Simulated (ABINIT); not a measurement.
# Beyond one shot: CaF2 (Fluorite), part 2 of 3

How far does self-consistency move the gap of CaF2 (Fluorite)?

ABINIT 10.8.3; PBE and many-body steps on it, plane waves. Known limits of the many-body steps: not at the basis limit; coarse k mesh.

So far. Step 5 (evGW0, cycle 1): Against G0W0 in ABINIT (4×4×4 mesh, 118 bands, screening to 163.3 eV, Godby-Needs plasmon pole), the gap moves by +0.567 eV. This first cycle still uses the starting levels; it takes the full correction, at all points of the mesh, and its linearised value is 10.268 eV. Step 6 (evGW0, cycle 2): Against the cycle before, the gap moves by −0.048 eV.

**7. evGW0, cycle 3**

Level of this step: evGW0 on PBE, plane waves, norm-conserving pseudopotentials (ABINIT).

The input, run.abi:

```
acell 3*1.0 Angstrom
rprim 
  -0.000000000000 2.731000000000 2.731000000000
  2.731000000000 0.000000000000 2.731000000000
  2.731000000000 2.731000000000 -0.000000000000
ntypat 2
znucl 20 9
natom 3
typat 1 2 2
xred 
  0.000000000000 0.000000000000 0.000000000000
  0.250000000000 0.250000000000 0.250000000000
  0.750000000000 0.750000000000 0.750000000000
pp_dirpath "pseudos"
pseudos "Ca.upf, F.upf"
ecut 36
ngkpt 4 4 4
nshiftk 1
shiftk 0 0 0
kptopt 1
chksymbreak 0
istwfk *1
occopt 1
irdwfk 1
optdriver 4
nband 118
gwcalctyp 10
ecutsigx 36
symsigma 1
nkptgw 8
kptgw 
  0.0000000000 0.0000000000 0.0000000000
  0.2500000000 0.0000000000 0.0000000000
  0.5000000000 0.0000000000 0.0000000000
  0.2500000000 0.2500000000 0.0000000000
  0.5000000000 0.2500000000 0.0000000000
  -0.2500000000 0.2500000000 0.0000000000
  0.5000000000 0.5000000000 0.0000000000
  -0.2500000000 0.5000000000 0.2500000000
bdgw 
  7 18
  7 18
  7 18
  7 18
  7 18
  7 18
  7 18
  7 18
ecuteps 6
irdscr 1
ppmodel 1
irdqps 1
indata_prefix "in"
outdata_prefix "out"
tmpdata_prefix "tmp"
```

Started as:

```
> OMP_NUM_THREADS=1 mpirun -n 8 abinit run.abi > log
```

Output:

```text
.Version 10.8.3 of ABINIT. v10.8.2 released Aug 2026.

 Symmetries : space group Fm -3 m (#225); Bravais cF (face-center cubic)
[... echo of the input left out ...]
== DATASET  1 ==================================================================
-   mpi_nproc: 8, omp_nthreads: 1 (-1 if OMP is not activated)

--- !DatasetInfo
iteration_state: {dtset: 1, }
dimensions: {natom: 3, nkpt: 8, mband: 118, nsppol: 1, nspinor: 1, nspden: 1, mpw: 2874, }
cutoff_energies: {ecut:  36.0, pawecutdg:  -1.0, }
[...]
.  kptgw no:  3; Maximum DeltaE = (  -0.002  -0.000) for band index: 11
[...]
.  kptgw no:  7; Maximum DeltaE = (   0.000   0.000) for band index:  1
.  kptgw no:  8; Maximum DeltaE = (  -0.009   0.000) for band index:  8

== END DATASET(S) ==============================================================
================================================================================

 -outvars: echo values of variables after computation  --------
           etotal      0.0000000000E+00
            nband         118
             nkpt           8
          spgroup         225
 [... the other variables as echoed above ...]

 Calculation completed.
```

Run time: 38 s. Hardware: 8 MPI ranks of Intel Xeon 6975P-C (Granite Rapids), shared host; peak memory 1.9 GiB.

This step gave:

- quasiparticle gap on the mesh: 10.78 eV
- gap of the density functional on the mesh: 7.332 eV
- k of the valence top: 0.5, 0.5, 0
- k of the conduction bottom: 0, 0, 0
- least direct quasiparticle gap on the computed points: 11.10 eV

Against the cycle before, the gap moves by −0.008 eV.

**8. Screening, 4×4×4 mesh, 118 bands, screening to 163.3 eV**

This step: RPA screening on PBE, plane waves, norm-conserving pseudopotentials.

The input, run.abi:

```
acell 3*1.0 Angstrom
rprim 
  -0.000000000000 2.731000000000 2.731000000000
  2.731000000000 0.000000000000 2.731000000000
  2.731000000000 2.731000000000 -0.000000000000
ntypat 2
znucl 20 9
natom 3
typat 1 2 2
xred 
  0.000000000000 0.000000000000 0.000000000000
  0.250000000000 0.250000000000 0.250000000000
  0.750000000000 0.750000000000 0.750000000000
pp_dirpath "pseudos"
pseudos "Ca.upf, F.upf"
ecut 36
ngkpt 4 4 4
nshiftk 1
shiftk 0 0 0
kptopt 1
chksymbreak 0
istwfk *1
occopt 1
irdwfk 1
optdriver 3
nband 118
ecuteps 6
inclvkb 2
awtr 1
symchi 1
gwcalctyp 10
mbpt_sciss 4.734 eV
nqptdm 1
qptdm 
  0 0 0
indata_prefix "in"
outdata_prefix "out"
tmpdata_prefix "tmp"
```

Output:

```text
.Version 10.8.3 of ABINIT. v10.8.2 released Aug 2026.

 Symmetries : space group Fm -3 m (#225); Bravais cF (face-center cubic)
[... echo of the input left out ...]
== DATASET  1 ==================================================================
-   mpi_nproc: 8, omp_nthreads: 1 (-1 if OMP is not activated)

--- !DatasetInfo
iteration_state: {dtset: 1, }
dimensions: {natom: 3, nkpt: 8, mband: 118, nsppol: 1, nspinor: 1, nspden: 1, mpw: 2874, }
cutoff_energies: {ecut:  36.0, pawecutdg:  -1.0, }
electrons: {nelect:   2.40000000E+01, charge:   0.00000000E+00, occopt:   1.00000000E+00, tsmear:   1.00000000E-02, }

 SCREENING: Calculation of the susceptibility and dielectric matrices

 Based on a program developped by R.W. Godby, V. Olevano, G. Onida, and L. Reining.
 Incorporated in ABINIT by V. Olevano, G.-M. Rignanese, and M. Torrent.
.Using double precision arithmetic ; gwpc =  8

[... cell and pseudopotentials left out ...]
--------------------------------------------------------------------------------

 ==== K-mesh for the wavefunctions ====
 Number of points in the irreducible wedge :     8
[... list of points left out ...]
 Together with 48 symmetry operations and time-reversal symmetry
 yields    64 points in the full Brillouin Zone.

 ==== Q-mesh for the screening function ====
 Number of points in the irreducible wedge :     8
[... list of points left out ...]
 Together with 48 symmetry operations and time-reversal symmetry
 yields    64 points in the full Brillouin Zone.

 setmesh: FFT mesh size selected  =    27x   27x   27
          total number of points  =        19683

 vcoul_init : cutoff-mode = AUXILIARY_FUNCTION
 q-points for optical limit:   1
     1)      0.000010    0.000020    0.000030

 Dielectric matrix will be calculated only for some
 selected q points provided by the user through the input variables
 nqptdm and qptdm

- screening: taking advantage of time-reversal symmetry
- Maximum band index for partially occupied states nbvw = 12
- Remaining bands to be divided among processors   nbcw = 106
- Number of bands treated by each node ~13

 rdqps: reading QP wavefunctions of the previous step
        looking for file in_QPS
 file not found, 1st iteration initialized with KS eigenelements

 screening : performing a first self-consistency
 update of the energies in W by a scissor operator
 applying a scissor operator of [eV] :   4.734

 Number of electrons calculated from density =   24.0000; Expected =   24.0000
 average of density, n =  0.087301
 r_s =    1.3984
 omega_plasma =   28.5013 [eV]

 calculating chi0 at frequencies [eV] :
  1    0.000000E+00    0.000000E+00
  2    0.000000E+00    2.850135E+01

--------------------------------------------------------------------------------
  q-point number  1        q = ( 0.000000, 0.000000, 0.000000) [r.l.u.]
--------------------------------------------------------------------------------
[... chi0 elements left out ...]
 For q-point:  0.000010 0.000020 0.000030
  dielectric constant =   1.9069
  dielectric constant without local fields =   2.0369

  Average fulfillment of the sum rule on Im[epsilon] for q-point    1 :     73.04  [%]
[... wings left out ...]
== END DATASET(S) ==============================================================
================================================================================

 -outvars: echo values of variables after computation  --------
           etotal      0.0000000000E+00
            nband         118
             nkpt           8
          spgroup         225
 [... the other variables as echoed above ...]

 Calculation completed.
```

Run time: 3.3 s. Hardware: 8 MPI ranks; peak memory 1.3 GiB; 24 s of CPU time.

This step gave:

- ε∞ with local fields, on this mesh, along the program's q direction: 1.907
- the same without local fields: 2.037
- plasma frequency: 28.50 eV
- plane waves in the screening matrix: 181

This screening uses the functional's bands under a rigid shift, the mean opening of the cycle before.

**9. Screening, 4×4×4 mesh, 118 bands, screening to 163.3 eV**

This step: RPA screening on PBE from quasiparticle energies, plane waves, norm-conserving pseudopotentials.

run.abi: that of step 8 with these lines changed.

```diff
@@ -30,7 +30,13 @@
 symchi 1
+irdqps 1
 gwcalctyp 10
-mbpt_sciss 4.734 eV
-nqptdm 1
+nqptdm 7
 qptdm 
-  0 0 0
+  0.2500000000 0.0000000000 0.0000000000
+  0.5000000000 0.0000000000 0.0000000000
+  0.2500000000 0.2500000000 0.0000000000
+  0.5000000000 0.2500000000 0.0000000000
+  -0.2500000000 0.2500000000 0.0000000000
+  0.5000000000 0.5000000000 0.0000000000
+  -0.2500000000 0.5000000000 0.2500000000
 indata_prefix "in"
```

The input, mrgscr.stdin:

```
2
merged
q0_SCR
out_SCR
1
```

Started as:

```
> OMP_NUM_THREADS=1 mpirun -n 8 abinit run.abi > log; mrgscr < mrgscr.stdin
```

Output:

```text
.Version 10.8.3 of ABINIT. v10.8.2 released Aug 2026.

 Symmetries : space group Fm -3 m (#225); Bravais cF (face-center cubic)
[... echo of the input left out ...]
== DATASET  1 ==================================================================
-   mpi_nproc: 8, omp_nthreads: 1 (-1 if OMP is not activated)

--- !DatasetInfo
iteration_state: {dtset: 1, }
dimensions: {natom: 3, nkpt: 8, mband: 118, nsppol: 1, nspinor: 1, nspden: 1, mpw: 2874, }
cutoff_energies: {ecut:  36.0, pawecutdg:  -1.0, }
[...]
q-point number  1        q = ( 0.250000, 0.000000, 0.000000) [r.l.u.]
--------------------------------------------------------------------------------
[... chi0 elements left out ...]
  Average fulfillment of the sum rule on Im[epsilon] for q-point    2 :     82.76  [%]

--------------------------------------------------------------------------------
  q-point number  2        q = ( 0.500000, 0.000000, 0.000000) [r.l.u.]
--------------------------------------------------------------------------------
[... chi0 elements left out ...]
  Average fulfillment of the sum rule on Im[epsilon] for q-point    3 :     76.91  [%]

 [... 5 further q-points ...]
```

The job ended after 9.7 s (8 MPI ranks; peak memory 1.2 GiB; 75 s of CPU time).

Numbers from this step:

```
plasma frequency                    : 28.50 eV
plane waves in the screening matrix : 181
```

This screening reads the quasiparticle levels of the cycle before.

**10. evGW, cycle 1**

This step: evGW on PBE, plane waves, norm-conserving pseudopotentials.

run.abi: that of step 9 with these lines changed.

```diff
@@ -24,12 +24,10 @@
 irdwfk 1
-optdriver 3
+optdriver 4
 nband 118
-ecuteps 6
-inclvkb 2
-awtr 1
-symchi 1
-irdqps 1
 gwcalctyp 10
-nqptdm 7
-qptdm 
+ecutsigx 36
+symsigma 1
+nkptgw 8
+kptgw 
+  0.0000000000 0.0000000000 0.0000000000
   0.2500000000 0.0000000000 0.0000000000
@@ -41,2 +39,15 @@
   -0.2500000000 0.5000000000 0.2500000000
+bdgw 
+  7 18
+  7 18
+  7 18
+  7 18
+  7 18
+  7 18
+  7 18
+  7 18
+ecuteps 6
+irdscr 1
+ppmodel 1
+irdqps 1
 indata_prefix "in"
```

Started as:

```
> OMP_NUM_THREADS=1 mpirun -n 8 abinit run.abi > log
```

Output:

```text
.Version 10.8.3 of ABINIT. v10.8.2 released Aug 2026.

 Symmetries : space group Fm -3 m (#225); Bravais cF (face-center cubic)
[... echo of the input left out ...]
== DATASET  1 ==================================================================
-   mpi_nproc: 8, omp_nthreads: 1 (-1 if OMP is not activated)

--- !DatasetInfo
iteration_state: {dtset: 1, }
dimensions: {natom: 3, nkpt: 8, mband: 118, nsppol: 1, nspinor: 1, nspden: 1, mpw: 2874, }
cutoff_energies: {ecut:  36.0, pawecutdg:  -1.0, }
[...]
.  kptgw no:  3; Maximum DeltaE = (   0.381   0.000) for band index:  3
[...]
.  kptgw no:  7; Maximum DeltaE = (   0.331  -0.000) for band index:  1
.  kptgw no:  8; Maximum DeltaE = (   0.318   0.000) for band index:  1

== END DATASET(S) ==============================================================
================================================================================

 -outvars: echo values of variables after computation  --------
           etotal      0.0000000000E+00
            nband         118
             nkpt           8
          spgroup         225
 [... the other variables as echoed above ...]

 Calculation completed.
```

Wall time 39 s (8 MPI ranks); peak memory 2 GiB; 5.1 min of CPU time.

This step gave:

```
quasiparticle gap on the mesh                         : 11.64 eV
gap of the density functional on the mesh             : 7.332 eV
k of the valence top                                  : 0.5, 0.5, 0
k of the conduction bottom                            : 0, 0, 0
least direct quasiparticle gap on the computed points : 11.97 eV
```

Against G0W0 in ABINIT (4×4×4 mesh, 118 bands, screening to 163.3 eV, Godby-Needs plasmon pole), the gap moves by +1.375 eV.

**11. Screening, 4×4×4 mesh, 118 bands, screening to 163.3 eV**

This step: RPA screening on PBE, plane waves, norm-conserving pseudopotentials.

The input, run.abi:

```
acell 3*1.0 Angstrom
rprim 
  -0.000000000000 2.731000000000 2.731000000000
  2.731000000000 0.000000000000 2.731000000000
  2.731000000000 2.731000000000 -0.000000000000
ntypat 2
znucl 20 9
natom 3
typat 1 2 2
xred 
  0.000000000000 0.000000000000 0.000000000000
  0.250000000000 0.250000000000 0.250000000000
  0.750000000000 0.750000000000 0.750000000000
pp_dirpath "pseudos"
pseudos "Ca.upf, F.upf"
ecut 36
ngkpt 4 4 4
nshiftk 1
shiftk 0 0 0
kptopt 1
chksymbreak 0
istwfk *1
occopt 1
irdwfk 1
optdriver 3
nband 118
ecuteps 6
inclvkb 2
awtr 1
symchi 1
gwcalctyp 10
mbpt_sciss 5.652 eV
nqptdm 1
qptdm 
  0 0 0
indata_prefix "in"
outdata_prefix "out"
tmpdata_prefix "tmp"
```

Output:

```text
.Version 10.8.3 of ABINIT. v10.8.2 released Aug 2026.

 Symmetries : space group Fm -3 m (#225); Bravais cF (face-center cubic)
[... echo of the input left out ...]
== DATASET  1 ==================================================================
-   mpi_nproc: 8, omp_nthreads: 1 (-1 if OMP is not activated)

--- !DatasetInfo
iteration_state: {dtset: 1, }
dimensions: {natom: 3, nkpt: 8, mband: 118, nsppol: 1, nspinor: 1, nspden: 1, mpw: 2874, }
cutoff_energies: {ecut:  36.0, pawecutdg:  -1.0, }
[...]
[... chi0 elements left out ...]
 For q-point:  0.000010 0.000020 0.000030
  dielectric constant =   1.8699
  dielectric constant without local fields =   1.9928

  Average fulfillment of the sum rule on Im[epsilon] for q-point    1 :     74.37  [%]
[... wings left out ...]
== END DATASET(S) ==============================================================
================================================================================

 -outvars: echo values of variables after computation  --------
           etotal      0.0000000000E+00
            nband         118
             nkpt           8
          spgroup         225
 [... the other variables as echoed above ...]

 Calculation completed.
```

Elapsed: 3.4 s, on 8 MPI ranks; peak memory 1.3 GiB.

This step gave:

```yaml
eps_infinity_with_local_fields_on_this_mesh_along_the_program_s_q_direction: 1.870
the_same_without_local_fields: 1.993
plasma_frequency: 28.50 eV
plane_waves_in_the_screening_matrix: 181
```

This screening uses the functional's bands under a rigid shift, the mean opening of the cycle before.

**12. Screening, 4×4×4 mesh, 118 bands, screening to 163.3 eV**

This step: RPA screening on PBE from quasiparticle energies, plane waves, norm-conserving pseudopotentials.

run.abi: that of step 11 with these lines changed.

```diff
@@ -30,7 +30,13 @@
 symchi 1
+irdqps 1
 gwcalctyp 10
-mbpt_sciss 5.652 eV
-nqptdm 1
+nqptdm 7
 qptdm 
-  0 0 0
+  0.2500000000 0.0000000000 0.0000000000
+  0.5000000000 0.0000000000 0.0000000000
+  0.2500000000 0.2500000000 0.0000000000
+  0.5000000000 0.2500000000 0.0000000000
+  -0.2500000000 0.2500000000 0.0000000000
+  0.5000000000 0.5000000000 0.0000000000
+  -0.2500000000 0.5000000000 0.2500000000
 indata_prefix "in"
```

mrgscr.stdin is that of step 9.

Started as:

```
> OMP_NUM_THREADS=1 mpirun -n 8 abinit run.abi > log; mrgscr < mrgscr.stdin
```

Output:

```text
.Version 10.8.3 of ABINIT. v10.8.2 released Aug 2026.

 Symmetries : space group Fm -3 m (#225); Bravais cF (face-center cubic)
[... echo of the input left out ...]
== DATASET  1 ==================================================================
-   mpi_nproc: 8, omp_nthreads: 1 (-1 if OMP is not activated)

--- !DatasetInfo
iteration_state: {dtset: 1, }
dimensions: {natom: 3, nkpt: 8, mband: 118, nsppol: 1, nspinor: 1, nspden: 1, mpw: 2874, }
cutoff_energies: {ecut:  36.0, pawecutdg:  -1.0, }
[...]
q-point number  1        q = ( 0.250000, 0.000000, 0.000000) [r.l.u.]
--------------------------------------------------------------------------------
[... chi0 elements left out ...]
  Average fulfillment of the sum rule on Im[epsilon] for q-point    2 :     84.08  [%]

--------------------------------------------------------------------------------
  q-point number  2        q = ( 0.500000, 0.000000, 0.000000) [r.l.u.]
--------------------------------------------------------------------------------
[... chi0 elements left out ...]
  Average fulfillment of the sum rule on Im[epsilon] for q-point    3 :     77.86  [%]

 [... 5 further q-points ...]
```

It took 9.9 s on 8 MPI ranks; peak memory 1.3 GiB; 77 s of CPU time.

This step gave:

```yaml
plasma_frequency: 28.50 eV
plane_waves_in_the_screening_matrix: 181
```

This screening reads the quasiparticle levels of the cycle before.

**13. evGW, cycle 2**

This step: evGW on PBE, plane waves, norm-conserving pseudopotentials.

run.abi: that of step 12 with these lines changed.

```diff
@@ -24,12 +24,10 @@
 irdwfk 1
-optdriver 3
+optdriver 4
 nband 118
-ecuteps 6
-inclvkb 2
-awtr 1
-symchi 1
-irdqps 1
 gwcalctyp 10
-nqptdm 7
-qptdm 
+ecutsigx 36
+symsigma 1
+nkptgw 8
+kptgw 
+  0.0000000000 0.0000000000 0.0000000000
   0.2500000000 0.0000000000 0.0000000000
@@ -41,2 +39,15 @@
   -0.2500000000 0.5000000000 0.2500000000
+bdgw 
+  7 18
+  7 18
+  7 18
+  7 18
+  7 18
+  7 18
+  7 18
+  7 18
+ecuteps 6
+irdscr 1
+ppmodel 1
+irdqps 1
 indata_prefix "in"
```

Started as:

```
> OMP_NUM_THREADS=1 mpirun -n 8 abinit run.abi > log
```

Output:

```text
.Version 10.8.3 of ABINIT. v10.8.2 released Aug 2026.

 Symmetries : space group Fm -3 m (#225); Bravais cF (face-center cubic)
[... echo of the input left out ...]
== DATASET  1 ==================================================================
-   mpi_nproc: 8, omp_nthreads: 1 (-1 if OMP is not activated)

--- !DatasetInfo
iteration_state: {dtset: 1, }
dimensions: {natom: 3, nkpt: 8, mband: 118, nsppol: 1, nspinor: 1, nspden: 1, mpw: 2874, }
cutoff_energies: {ecut:  36.0, pawecutdg:  -1.0, }
[...]
.  kptgw no:  3; Maximum DeltaE = (   0.029   0.000) for band index:  1
[...]
.  kptgw no:  7; Maximum DeltaE = (   0.036  -0.000) for band index:  2
.  kptgw no:  8; Maximum DeltaE = (   0.038   0.000) for band index:  6

== END DATASET(S) ==============================================================
================================================================================

 -outvars: echo values of variables after computation  --------
           etotal      0.0000000000E+00
            nband         118
             nkpt           8
          spgroup         225
 [... the other variables as echoed above ...]

 Calculation completed.
```

Wall time 39 s (8 MPI ranks); peak memory 2 GiB; 5.1 min of CPU time.

This step gave:

```yaml
quasiparticle_gap_on_the_mesh: 11.74 eV
gap_of_the_density_functional_on_the_mesh: 7.332 eV
k_of_the_valence_top: 0.5, 0.5, 0
k_of_the_conduction_bottom: 0, 0, 0
least_direct_quasiparticle_gap_on_the_computed_points: 12.07 eV
```

Against the cycle before, the gap moves by +0.101 eV.

**14. Screening, 4×4×4 mesh, 118 bands, screening to 163.3 eV**

This step: RPA screening on PBE, plane waves, norm-conserving pseudopotentials.

The input, run.abi:

```
acell 3*1.0 Angstrom
rprim 
  -0.000000000000 2.731000000000 2.731000000000
  2.731000000000 0.000000000000 2.731000000000
  2.731000000000 2.731000000000 -0.000000000000
ntypat 2
znucl 20 9
natom 3
typat 1 2 2
xred 
  0.000000000000 0.000000000000 0.000000000000
  0.250000000000 0.250000000000 0.250000000000
  0.750000000000 0.750000000000 0.750000000000
pp_dirpath "pseudos"
pseudos "Ca.upf, F.upf"
ecut 36
ngkpt 4 4 4
nshiftk 1
shiftk 0 0 0
kptopt 1
chksymbreak 0
istwfk *1
occopt 1
irdwfk 1
optdriver 3
nband 118
ecuteps 6
inclvkb 2
awtr 1
symchi 1
gwcalctyp 10
mbpt_sciss 5.754 eV
nqptdm 1
qptdm 
  0 0 0
indata_prefix "in"
outdata_prefix "out"
tmpdata_prefix "tmp"
```

Output:

```text
.Version 10.8.3 of ABINIT. v10.8.2 released Aug 2026.

 Symmetries : space group Fm -3 m (#225); Bravais cF (face-center cubic)
[... echo of the input left out ...]
== DATASET  1 ==================================================================
-   mpi_nproc: 8, omp_nthreads: 1 (-1 if OMP is not activated)

--- !DatasetInfo
iteration_state: {dtset: 1, }
dimensions: {natom: 3, nkpt: 8, mband: 118, nsppol: 1, nspinor: 1, nspden: 1, mpw: 2874, }
cutoff_energies: {ecut:  36.0, pawecutdg:  -1.0, }
[...]
[... chi0 elements left out ...]
 For q-point:  0.000010 0.000020 0.000030
  dielectric constant =   1.8659
  dielectric constant without local fields =   1.9882

  Average fulfillment of the sum rule on Im[epsilon] for q-point    1 :     74.51  [%]
[... wings left out ...]
== END DATASET(S) ==============================================================
================================================================================

 -outvars: echo values of variables after computation  --------
           etotal      0.0000000000E+00
            nband         118
             nkpt           8
          spgroup         225
 [... the other variables as echoed above ...]

 Calculation completed.
```

Wall time 3.2 s (8 MPI ranks); peak memory 1.4 GiB; 23 s of CPU time.

Numbers from this step:

- ε∞ with local fields, on this mesh, along the program's q direction: 1.866
- the same without local fields: 1.988
- plasma frequency: 28.50 eV
- plane waves in the screening matrix: 181

This screening uses the functional's bands under a rigid shift, the mean opening of the cycle before.

[end of part 2 of 3]

[Paths, hosts, dates, memory and timing lines, banners, echoed tables and standing remarks are left out of the program output.]

[Logs are printed without paths, hosts, clocks, repeated set-up lines and the standing remarks that a program may print on its own settings, such as how far it seeks lower states.]

[Runs of the session that timed out or met a known fault of the program may be left out.]

[Hosts, paths, dates, database ids (printed as entryN), source tags and the programs' standing remarks are cut or masked in the printed files.]

[G0W0 gaps are taken among the corrected bands and points alone; a level outside them can change the order at an edge.]

[Where the unnamed code stands beside ABINIT at settings called matched, ABINIT's density can come from a denser mesh and the files from another edition; pairs whose starting gaps differed by over 0.03 eV were left out, so agreement reads better than it is.]
